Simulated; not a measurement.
# The hydrogen on a lattice site H_O in Na2WO4 (Fd-3m) at charge −1

One charge state (−1) of a hydrogen on a lattice site in Na2WO4 (Fd-3m), run in a cell of 56 host atoms with 1 O taken out and 1 H put in.

Main program and level: unnamed code; plane-wave PAW DFT, PBEsol; relaxation and single points of a defect supercell at fixed charge in a uniform background.

### 1. The starting structure

The cell holds 56 atoms: 16 Na, 8 W, 31 O and 1 H. Cell: a = 9.109 Å, b = 9.109 Å, c = 9.109 Å, α = 90.0°, β = 90.0°, γ = 90.0°. It derives from Na2WO4 (space group Fd-3m). Nearest the centre at fractional (0.387, 0.387, 0.387): H53 at 0.00 Å, W24 at 1.79 Å, Na9 at 2.39 Å, Na1 at 2.39 Å, Na5 at 2.39 Å, O42 at 2.92 Å, O47 at 2.92 Å, O52 at 2.92 Å. The cell carries charge −1.

The host's dielectric constants go in as inputs: 2.87 for the electrons alone, 6.09 with the ions, from a response run on this crystal (DFPT, PBEsol) at that run's own cell.

The cell's shortest repeat is 9.1 Å.

### 2. Geometry, PBEsol

Each atom starts 0.05 Å or so off its site in a random direction: a symmetric start keeps its symmetry, and would miss off-centre moves and Jahn–Teller distortions. Forces are taken at the zone centre alone. The cell holds 1 electron more than the neutral one, with a uniform background that keeps it neutral on the whole.

The input, qm1.relax_smeared/input.yaml:

```yaml
crystal:
  lattice:
    - [9.1091061, 0.0, 0.0]
    - [0.0, 9.1091061, 0.0]
    - [0.0, 0.0, 9.1091061]
  atoms:
    - { symbol: Na, position: [0.125, 0.375, 0.375] }
    - { symbol: Na, position: [0.125, 0.875, 0.875] }
    - { symbol: Na, position: [0.625, 0.375, 0.875] }
    - { symbol: Na, position: [0.625, 0.875, 0.375] }
    - { symbol: Na, position: [0.375, 0.125, 0.375] }
    - { symbol: Na, position: [0.375, 0.625, 0.875] }
    - { symbol: Na, position: [0.875, 0.125, 0.875] }
    - { symbol: Na, position: [0.875, 0.625, 0.375] }
    - { symbol: Na, position: [0.375, 0.375, 0.125] }
    - { symbol: Na, position: [0.375, 0.875, 0.625] }
    - { symbol: Na, position: [0.875, 0.375, 0.625] }
    - { symbol: Na, position: [0.875, 0.875, 0.125] }
    - { symbol: Na, position: [0.125, 0.125, 0.125] }
    - { symbol: Na, position: [0.125, 0.625, 0.625] }
    - { symbol: Na, position: [0.625, 0.125, 0.625] }
    - { symbol: Na, position: [0.625, 0.625, 0.125] }
    - { symbol: W, position: [0.25, 0.25, 0.75] }
    - { symbol: W, position: [0.25, 0.75, 0.25] }
    - { symbol: W, position: [0.75, 0.25, 0.25] }
    - { symbol: W, position: [0.75, 0.75, 0.75] }
    - { symbol: W, position: [0.0, 0.0, 0.5] }
    - { symbol: W, position: [0.0, 0.5, 0.0] }
    - { symbol: W, position: [0.5, 0.0, 0.0] }
    - { symbol: W, position: [0.5, 0.5, 0.5] }
    - { symbol: O, position: [0.36328797, 0.13671203, 0.63671203] }
    - { symbol: O, position: [0.36328797, 0.63671203, 0.13671203] }
    - { symbol: O, position: [0.86328797, 0.13671203, 0.13671203] }
    - { symbol: O, position: [0.86328797, 0.63671203, 0.63671203] }
    - { symbol: O, position: [0.13671203, 0.36328797, 0.63671203] }
    - { symbol: O, position: [0.13671203, 0.86328797, 0.13671203] }
    - { symbol: O, position: [0.63671203, 0.36328797, 0.13671203] }
    - { symbol: O, position: [0.63671203, 0.86328797, 0.63671203] }
    - { symbol: O, position: [0.13671203, 0.13671203, 0.86328797] }
    - { symbol: O, position: [0.13671203, 0.63671203, 0.36328797] }
    - { symbol: O, position: [0.63671203, 0.13671203, 0.36328797] }
    - { symbol: O, position: [0.63671203, 0.63671203, 0.86328797] }
    - { symbol: O, position: [0.36328797, 0.36328797, 0.86328797] }
    - { symbol: O, position: [0.36328797, 0.86328797, 0.36328797] }
    - { symbol: O, position: [0.86328797, 0.36328797, 0.36328797] }
    - { symbol: O, position: [0.86328797, 0.86328797, 0.86328797] }
    - { symbol: O, position: [0.38671203, 0.11328797, 0.11328797] }
    - { symbol: O, position: [0.38671203, 0.61328797, 0.61328797] }
    - { symbol: O, position: [0.88671203, 0.11328797, 0.61328797] }
    - { symbol: O, position: [0.88671203, 0.61328797, 0.11328797] }
    - { symbol: O, position: [0.11328797, 0.38671203, 0.11328797] }
    - { symbol: O, position: [0.11328797, 0.88671203, 0.61328797] }
    - { symbol: O, position: [0.61328797, 0.38671203, 0.61328797] }
    - { symbol: O, position: [0.61328797, 0.88671203, 0.11328797] }
    - { symbol: O, position: [0.11328797, 0.11328797, 0.38671203] }
    - { symbol: O, position: [0.11328797, 0.61328797, 0.88671203] }
    - { symbol: O, position: [0.61328797, 0.11328797, 0.88671203] }
    - { symbol: O, position: [0.61328797, 0.61328797, 0.38671203] }
    - { symbol: H, position: [0.38671203, 0.38671203, 0.38671203] }
    - { symbol: O, position: [0.38671203, 0.88671203, 0.88671203] }
    - { symbol: O, position: [0.88671203, 0.38671203, 0.88671203] }
    - { symbol: O, position: [0.88671203, 0.88671203, 0.38671203] }
  host:
    repeats: [1, 1, 1]
    atoms:
      - { symbol: Na, position: [0.125, 0.375, 0.375] }
      - { symbol: Na, position: [0.125, 0.875, 0.875] }
      # ... 54 more atoms of the perfect host
total_charge: -1
basis:
  ecutwfc: 420
  xc_grid: 2
hamiltonian:
  xc: pbesol
kpoints:
  mp_grid: { grid: [1, 1, 1] }
scf:
  occupations: { method: fermi_dirac, width: 0.01 }
  max_iter: 100
output:
  forces: true
  charged_corrections:
    epsilon: 2.87
    static_epsilon: 6.09
    defect_position: [0.386712, 0.386712, 0.386712]
relax:
  f_tol: 0.01
  max_steps: 80
  random_displacement: { amplitude: 0.05, seed: 7064 }
checkpoint:
  write: "../qm1.relax_smeared.run"
  compress: false
  write_wavefunctions: true
  write_every: 100000
```

Started as:

```console
> dft run input.yaml --threads 4 --pin off --max-ram 7536MiB --backend cpu --events-out ev --progress --plain --runs-dir out
```

Numbers of over 12 decimals in the logs are rounded to 6 here.

The program printed:

```text
[... repeated set-up lines and file paths are left out, and long positions are rounded to six places ...]
Engine: dft, aarch64-unknown-linux-gnu
Pseudopotentials: kind: paw
Pseudopotential: Na, paw, valence charge 9, recommended cutoff 420 eV (normal), Na.paw
Pseudopotential: W, paw, valence charge 14, recommended cutoff 420 eV (normal), W.paw
Pseudopotential: O, paw, valence charge 6, recommended cutoff 420 eV (normal), O.paw
Pseudopotential: H, paw, valence charge 1, recommended cutoff 420 eV (normal), H.paw
Functional definition: PBEsol
  exchange = pbesol_x
  correlation = pbesol_c
Crystal: 56 atoms, lattice volume = 755.835 Å³
Basis set: ecut = 420 eV, 14771 PW (Γ), exchange–correlation on 128×128×128 points (8 copies of the dense FFT grid, shifted against one another)
Bands: 278, of which v1, the nominal top of the filled ones, is band 222 counted from 1 (221 counted from 0)
Symmetry: 1 space group operations
k-points: 1
Non-local potential: Na, projectors of the file, l = 0: 3, l = 1: 2, l = 2: 1
Non-local potential: W, projectors of the file, l = 0: 3, l = 1: 2, l = 2: 2, l = 3: 1
Non-local potential: O, projectors of the file, l = 0: 2, l = 1: 2, l = 2: 1
Non-local potential: H, projectors of the file, l = 0: 2, l = 1: 1
PAW form: soft (Blöchl's): semilocal exchange-correlation on the pseudo side does not see the compensation charge
PAW frozen core: Na, regenerated for the run's functional, and the local potential with it (the file was generated under x = pbe(κ = 0.804, μ = 0.219515), c = pbe(β = 0.066725))
PAW frozen core: W, regenerated for the run's functional, and the local potential with it (the file was generated under x = pbe(κ = 0.804, μ = 0.219515), c = pbe(β = 0.066725))
PAW frozen core: O, regenerated for the run's functional, and the local potential with it (the file was generated under x = pbe(κ = 0.804, μ = 0.219515), c = pbe(β = 0.066725))
PAW one-centre angular grid: Na, 110 points (default); XC on 64 Gauss nodes
PAW one-centre angular grid: W, 590 points (default); XC on 64 Gauss nodes
PAW one-centre angular grid: O, 110 points (default); XC on 64 Gauss nodes
PAW one-centre angular grid: H, 110 points (default); XC on 64 Gauss nodes
Initial density: superposition of atomic densities (neutral atoms scaled as one to the charged cell's electrons: chi_scale 0, normalization atom), corrected by the library's trained network
Initial wavefunctions: pseudopotential atomic-orbital guess
Functional: x = pbesol(κ = 0.804, μ = 0.123457), c = pbesol(β = 0.046)
SCF iter   1: F=—  HF=-123096.040950 eV  |F-HF|=—  |Δ(HF+E_count)|=         —  Δρ=2.69e-2  dr2=9.33e0  ethr=1.77e-3  ⟨swp⟩=6.0  Hψ=917  notcnv=0  defer=41
preconditioner: auto → LDOS  [insulator: Δε(μ)=0.082 eV  Ē_g=16.183 eV  σ=0.010 eV  W_gap=0.97  n_scr=202 (ndim 8)  ℏωp=25.2 eV  f_vac=0.048  D(μ)=6.51/eV (n_scr^D=26)  ε∞_Penn≈3.4  β→1.0]
SCF iter   2: F=—  HF=-123099.151962 eV  |F-HF|=—  |Δ(HF+E_count)|=    3.11e0  Δρ=4.77e-2  dr2=2.46e1  ethr=1.77e-3  ⟨swp⟩=3.0  Hψ=549  notcnv=0  defer=46  recentre
SCF iter   3: F=—  HF=-123094.612758 eV  |F-HF|=—  |Δ(HF+E_count)|=    4.54e0  Δρ=2.16e-2  dr2=4.36e0  ethr=1.77e-3  ⟨swp⟩=3.0  Hψ=462  notcnv=0  defer=41
SCF iter   4: F=—  HF=-123094.199587 eV  |F-HF|=—  |Δ(HF+E_count)|=   4.13e-1  Δρ=1.25e-2  dr2=1.77e0  ethr=9.82e-4  ⟨swp⟩=2.0  Hψ=321  notcnv=0  defer=45
SCF iter   5: F=—  HF=-123094.321106 eV  |F-HF|=—  |Δ(HF+E_count)|=   1.22e-1  Δρ=1.17e-2  dr2=4.05e0  ethr=4.00e-4  ⟨swp⟩=2.0  Hψ=298  notcnv=0  defer=47  recentre
SCF iter   6: F=—  HF=-123094.112460 eV  |F-HF|=—  |Δ(HF+E_count)|=   2.09e-1  Δρ=7.64e-3  dr2=8.18e-1  ethr=4.00e-4  ⟨swp⟩=2.0  Hψ=326  notcnv=0  defer=41
SCF iter   7: F=—  HF=-123094.086702 eV  |F-HF|=—  |Δ(HF+E_count)|=   2.58e-2  Δρ=5.20e-3  dr2=1.53e-1  ethr=1.84e-4  ⟨swp⟩=2.0  Hψ=238  notcnv=0  defer=41
SCF iter   8: F=—  HF=-123094.079444 eV  |F-HF|=—  |Δ(HF+E_count)|=   7.26e-3  Δρ=1.87e-3  dr2=3.04e-2  ethr=3.45e-5  ⟨swp⟩=2.0  Hψ=238  notcnv=0  defer=41
SCF iter   9: F=—  HF=-123094.080184 eV  |F-HF|=—  |Δ(HF+E_count)|=   7.40e-4  Δρ=2.83e-3  dr2=5.79e-2  ethr=6.86e-6  ⟨swp⟩=2.0  Hψ=252  notcnv=0  defer=41
SCF iter  10: F=—  HF=-123094.078500 eV  |F-HF|=—  |Δ(HF+E_count)|=   1.68e-3  Δρ=1.38e-3  dr2=3.47e-2  ethr=6.86e-6  ⟨swp⟩=2.0  Hψ=297  notcnv=0  defer=41
SCF iter  11: F=—  HF=-123094.078787 eV  |F-HF|=—  |Δ(HF+E_count)|=   2.86e-4  Δρ=1.86e-3  dr2=9.58e-2  ethr=6.86e-6  ⟨swp⟩=2.0  Hψ=249  notcnv=0  defer=41  recentre
SCF iter  12: F=—  HF=-123094.080295 eV  |F-HF|=—  |Δ(HF+E_count)|=   1.51e-3  Δρ=2.77e-3  dr2=1.99e-1  ethr=6.86e-6  ⟨swp⟩=2.0  Hψ=249  notcnv=0  defer=41
SCF iter  13: F=—  HF=-123094.077293 eV  |F-HF|=—  |Δ(HF+E_count)|=   3.00e-3  Δρ=6.05e-4  dr2=7.30e-3  ethr=6.86e-6  ⟨swp⟩=2.0  Hψ=249  notcnv=0  defer=41
SCF iter  14: F=—  HF=-123094.077124 eV  |F-HF|=—  |Δ(HF+E_count)|=   1.69e-4  Δρ=5.22e-4  dr2=3.84e-3  ethr=1.64e-6  ⟨swp⟩=2.0  Hψ=239  notcnv=0  defer=41
SCF iter  15: F=—  HF=-123094.077106 eV  |F-HF|=—  |Δ(HF+E_count)|=   1.81e-5  Δρ=4.29e-4  dr2=2.08e-3  ethr=8.66e-7  ⟨swp⟩=1.0  Hψ=237  notcnv=0  defer=41
SCF iter  16: F=—  HF=-123094.084444 eV  |F-HF|=—  |Δ(HF+E_count)|=   7.34e-3  Δρ=6.02e-4  dr2=2.28e-3  ethr=4.69e-7  ⟨swp⟩=2.0  Hψ=279  notcnv=0  defer=41
SCF iter  17: F=—  HF=-123094.084335 eV  |F-HF|=—  |Δ(HF+E_count)|=   1.09e-4  Δρ=2.80e-4  dr2=7.37e-4  ethr=4.69e-7  ⟨swp⟩=2.0  Hψ=239  notcnv=0  defer=41
SCF iter  18: F=—  HF=-123094.084324 eV  |F-HF|=—  |Δ(HF+E_count)|=   1.05e-5  Δρ=2.80e-4  dr2=7.16e-4  ethr=1.66e-7  ⟨swp⟩=1.0  Hψ=237  notcnv=0  defer=41
SCF iter  19: F=—  HF=-123094.084310 eV  |F-HF|=—  |Δ(HF+E_count)|=   1.45e-5  Δρ=2.15e-4  dr2=4.42e-4  ethr=1.61e-7  ⟨swp⟩=2.0  Hψ=238  notcnv=0  defer=41
SCF iter  20: F=—  HF=-123094.084295 eV  |F-HF|=—  |Δ(HF+E_count)|=   1.47e-5  Δρ=1.77e-4  dr2=3.09e-4  ethr=9.95e-8  ⟨swp⟩=2.0  Hψ=239  notcnv=0  defer=41
SCF iter  21: F=—  HF=-123094.084281 eV  |F-HF|=—  |Δ(HF+E_count)|=   1.42e-5  Δρ=1.38e-4  dr2=1.79e-4  ethr=6.96e-8  ⟨swp⟩=2.0  Hψ=239  notcnv=0  defer=41
SCF iter  22: F=—  HF=-123094.084269 eV  |F-HF|=—  |Δ(HF+E_count)|=   1.14e-5  Δρ=1.07e-4  dr2=1.15e-4  ethr=4.03e-8  ⟨swp⟩=2.0  Hψ=239  notcnv=0  defer=41
SCF iter  23: F=—  HF=-123094.084258 eV  |F-HF|=—  |Δ(HF+E_count)|=   1.17e-5  Δρ=8.21e-5  dr2=6.05e-5  ethr=2.58e-8  ⟨swp⟩=2.0  Hψ=300  notcnv=0  defer=41
SCF iter  24: F=—  HF=-123094.084253 eV  |F-HF|=—  |Δ(HF+E_count)|=   5.09e-6  Δρ=6.25e-5  dr2=4.52e-5  ethr=1.36e-8  ⟨swp⟩=2.0  Hψ=333  notcnv=0  defer=41
[...]
relax step   2: F+E_penalty+E_count = -123095.31487583 eV  Δ(F+E_penalty+E_count) = -1.231e0 eV  max|allowed force component| = 8.679e-1 eV/Å  Δτ_max = 0.1941 Å  (11 SCF iters, dr2 threshold 1.00e-4 eV, accepted)
relax step   3: F+E_penalty+E_count = -123095.62202868 eV  Δ(F+E_penalty+E_count) = -3.072e-1 eV  max|allowed force component| = 6.038e-1 eV/Å  Δτ_max = 0.1949 Å  (12 SCF iters, dr2 threshold 4.71e-5 eV, accepted)
relax step   4: F+E_penalty+E_count = -123095.93797636 eV  Δ(F+E_penalty+E_count) = -3.159e-1 eV  max|allowed force component| = 8.495e-1 eV/Å  Δτ_max = 0.1957 Å  (9 SCF iters, dr2 threshold 2.28e-5 eV, accepted)
relax step   5: F+E_penalty+E_count = -123096.20927965 eV  Δ(F+E_penalty+E_count) = -2.713e-1 eV  max|allowed force component| = 6.527e-1 eV/Å  Δτ_max = 0.1954 Å  (7 SCF iters, dr2 threshold 1.00e-4 eV, accepted)
relax step   6: F+E_penalty+E_count = -123096.37002246 eV  Δ(F+E_penalty+E_count) = -1.607e-1 eV  max|allowed force component| = 4.064e-1 eV/Å  Δτ_max = 0.1950 Å  (6 SCF iters, dr2 threshold 1.00e-4 eV, accepted)
relax step   7: F+E_penalty+E_count = -123096.47636640 eV  Δ(F+E_penalty+E_count) = -1.063e-1 eV  max|allowed force component| = 3.125e-1 eV/Å  Δτ_max = 0.1977 Å  (6 SCF iters, dr2 threshold 6.40e-5 eV, accepted)
relax step   8: F+E_penalty+E_count = -123096.57520881 eV  Δ(F+E_penalty+E_count) = -9.884e-2 eV  max|allowed force component| = 2.565e-1 eV/Å  Δτ_max = 0.1952 Å  (6 SCF iters, dr2 threshold 3.79e-5 eV, accepted)
relax step   9: F+E_penalty+E_count = -123096.67179188 eV  Δ(F+E_penalty+E_count) = -9.658e-2 eV  max|allowed force component| = 2.751e-1 eV/Å  Δτ_max = 0.1955 Å  (7 SCF iters, dr2 threshold 3.89e-5 eV, accepted)
relax step  10: F+E_penalty+E_count = -123096.70821174 eV  Δ(F+E_penalty+E_count) = -3.642e-2 eV  max|allowed force component| = 1.923e-1 eV/Å  Δτ_max = 0.1951 Å  (7 SCF iters, dr2 threshold 5.10e-5 eV, accepted)
relax step  11: F+E_penalty+E_count = -123096.71971890 eV  Δ(F+E_penalty+E_count) = -1.151e-2 eV  max|allowed force component| = 1.249e-1 eV/Å  Δτ_max = 0.0374 Å  (6 SCF iters, dr2 threshold 1.81e-5 eV, accepted)
relax step  12: F+E_penalty+E_count = -123096.72146431 eV  Δ(F+E_penalty+E_count) = -1.745e-3 eV  max|allowed force component| = 7.286e-2 eV/Å  Δτ_max = 0.0179 Å  (6 SCF iters, dr2 threshold 6.59e-6 eV, accepted)
relax step  13: F+E_penalty+E_count = -123096.72262624 eV  Δ(F+E_penalty+E_count) = -1.162e-3 eV  max|allowed force component| = 4.871e-2 eV/Å  Δτ_max = 0.0189 Å  (6 SCF iters, dr2 threshold 1.81e-6 eV, accepted)
relax step  14: F+E_penalty+E_count = -123096.72281602 eV  Δ(F+E_penalty+E_count) = -1.898e-4 eV  max|allowed force component| = 1.892e-2 eV/Å  Δτ_max = 0.0041 Å  (5 SCF iters, dr2 threshold 8.07e-7 eV, accepted)
SCF iter   1: F=—  HF=-123096.718968 eV  |F-HF|=—  |Δ(HF+E_count)|=         —  Δρ=1.44e-4  dr2=1.01e-4  ethr=1.85e-7  ⟨swp⟩=4.0  Hψ=624  notcnv=0  defer=40
SCF iter   2: F=—  HF=-123096.719020 eV  |F-HF|=—  |Δ(HF+E_count)|=   5.20e-5  Δρ=7.84e-5  dr2=2.67e-5  ethr=2.28e-8  ⟨swp⟩=2.0  Hψ=417  notcnv=0  defer=40
SCF iter   3: F=—  HF=-123096.722860 eV  |F-HF|=—  |Δ(HF+E_count)|=   3.84e-3  Δρ=4.19e-5  dr2=1.07e-5  ethr=6.02e-9  ⟨swp⟩=2.0  Hψ=452  notcnv=0  defer=40
SCF iter   4: F=—  HF=-123096.722858 eV  |F-HF|=—  |Δ(HF+E_count)|=   1.88e-6  Δρ=8.41e-6  dr2=4.39e-7  ethr=2.41e-9  ⟨swp⟩=2.0  Hψ=412  notcnv=0  defer=40
SCF iter   5: F=—  HF=-123096.722858 eV  |F-HF|=—  |Δ(HF+E_count)|=   1.45e-7  Δρ=5.74e-6  dr2=2.42e-7  ethr=2.25e-11  ⟨swp⟩=5.0  Hψ=845  notcnv=0
SCF iter   6: F=-123096.722858 eV  HF=-123096.722858 eV  |F-HF|=9.97e-9  |Δ(HF+E_count)|=   1.41e-8  Δρ=2.09e-6  dr2=3.36e-8  ethr=2.25e-11  ⟨swp⟩=2.0  Hψ=862  notcnv=0
SCF 15 converged in 6 iterations: F = -123096.722858 eV  dr2 = 3.36e-8
relax step  15: F+E_penalty+E_count = -123096.72285827 eV  Δ(F+E_penalty+E_count) = -4.225e-5 eV  max|allowed force component| = 4.292e-3 eV/Å  Δτ_max = 0.0025 Å  (6 SCF iters, accepted)
NSCF: frozen V_eff on 1 k-points
the band table was solved once a step of the walk had ended and its energy, with any forces and stress, was formed, with the checks that follow a solve (979 applications of the Hamiltonian). They found nothing against the state; [...]
SCF converged after 6 iterations
Free energy (F): -123096.722858 eV
Harris-Foulkes:  -123096.722858 eV  (|F-HF|=9.97e-9)
Internal energy: -123096.722858 eV  (E = F + TS)
E sigma→0 (E₀):  -123096.722858 eV
Fermi energy:    8.588522 eV
--- Per-component energies (eV) ---
  E_band       = -5811.430389
  E_kinetic    = 10945.316027
  E_local      = -40264.459757  (includes V_loc(G=0)·N_el)
  E_nonlocal   = 3377.270610
  E_hartree    = 14232.492355
  E_xc         = -4994.650652
  E_vxc        = -5598.972576  (∫ρ·V_xc dr)
  E_paw        = -76260.335655  (= ΣΔE_a)
  E_vpaw       = -2735.647245  (= ΣTr[D̂ρ^β])
  E_aug_tail   = 0.075125  (compensation charges beyond the density's cutoff)
  E_ewald      = -30136.174273
  E_core_change = 3.743363  (= ΣΔE_core)
  E_smearing   = -0.000000  (= −TS)
  E_closure    = 0.000000  (closes the sum)
  E_deformation_potential = -14.147509  (in the stress; not in F)
  Σ components = -123096.722858   (vs F -123096.722858, Δ=0.00e0)
--- Forces (eV/Å), atoms counted from 1 ---
  atom   1  Na     0.00063347     0.00063330     0.00121233
  atom   2  Na     0.00011398     0.00016052    -0.00003832
  [... 2 atoms left out ...]
  atom   5  Na     0.00028084     0.00040659     0.00107789
  [... 3 atoms left out ...]
  atom   9  Na    -0.00053298    -0.00032213     0.00033869
  [... 14 atoms left out ...]
  atom  24  W     -0.00165882    -0.00252919     0.00429564
  atom  25  O     -0.00002161     0.00151732    -0.00140532
  atom  26  O     -0.00047528     0.00026343     0.00005758
  [... 15 atoms left out ...]
  atom  42  O     -0.00118539     0.00072263    -0.00043056
  [... 4 atoms left out ...]
  atom  47  O     -0.00003713    -0.00097348    -0.00146641
  [... 4 atoms left out ...]
  atom  52  O      0.00281849     0.00280886    -0.00281609
  atom  53  H     -0.00001591    -0.00130935     0.00047582
  [... 3 atoms left out ...]
  max |Σ_I F_I| component: 2.30e-4 eV/Å
--- Charged-cell corrections in eV (Makov–Payne, q = -1.000 e, ε = 6.090) ---
  F (periodic)     = -123096.722858  (uncorrected; the corrections below are reported, never added to it)
  E_corr1          = +0.368242  (monopole, q²α_M/2εL)
  F Makov-Payne    = -123096.354616  (F + E_corr1; no measured alignment; for a localised charge, not one spread in a band: unchecked)
  no potential alignment in this run, which stands beside a crystal: run the host's input off dft write-host-input, and read the two finished runs by dft place-levels (neither reads a slab, a wire or a sheet, whose cell leaves a vacuum)
--- Band table (eV) ---
  k-point 0: bands = ["-68.7000", "-68.7000", "-68.6925", "-68.6805", [... 270 left out ...] "14.2753", "14.2983", "14.3198", "14.3242"]
--- Relaxed structure (15 steps of the walk, 15 accepted, 0 SCFs on fresh bases) ---
  F+E_penalty+E_count = -123096.72285827 eV   max|allowed force component| = 4.292e-3 eV/Å
  atoms:
    - { symbol: Na, position: [0.120641, 0.375579, 0.373445] }
    - { symbol: Na, position: [0.126946, 0.879041, 0.866483] }
    [... 2 atoms left out ...]
    - { symbol: Na, position: [0.377164, 0.119101, 0.373445] }
    [... 3 atoms left out ...]
    - { symbol: Na, position: [0.376804, 0.375232, 0.110477] }
    [... 14 atoms left out ...]
    - { symbol: W, position: [0.511511, 0.509952, 0.526053] }
    - { symbol: O, position: [0.363146, 0.122441, 0.629471] }
    - { symbol: O, position: [0.360934, 0.633585, 0.130059] }
    [... 15 atoms left out ...]
    - { symbol: O, position: [0.378005, 0.629573, 0.611153] }
    [... 4 atoms left out ...]
    - { symbol: O, position: [0.631112, 0.376436, 0.611176] }
    [... 4 atoms left out ...]
    - { symbol: O, position: [0.613157, 0.611587, 0.387087] }
    - { symbol: H, position: [0.372572, 0.371081, 0.574013] }
    [... 3 atoms left out ...]
```

Run time: 59 s. Hardware: 4 threads of Arm Neoverse V2, shared host; peak memory 0.95 GiB.

[end of part 1 of 2]

[Logs are printed without paths, hosts, clocks, repeated set-up lines and the standing remarks that a program may print on its own settings, such as how far it seeks lower states.]

[Hosts, paths, dates, database ids (printed as entryN), source tags and the programs' standing remarks are cut or masked in the printed files.]

[A defect's name tells the site on which it was built; relaxed atoms can leave that site.]

[For some hosts the program warned that the k-mesh of the response run may be too coarse for force constants and the static dielectric constant; such warnings are not shown here.]
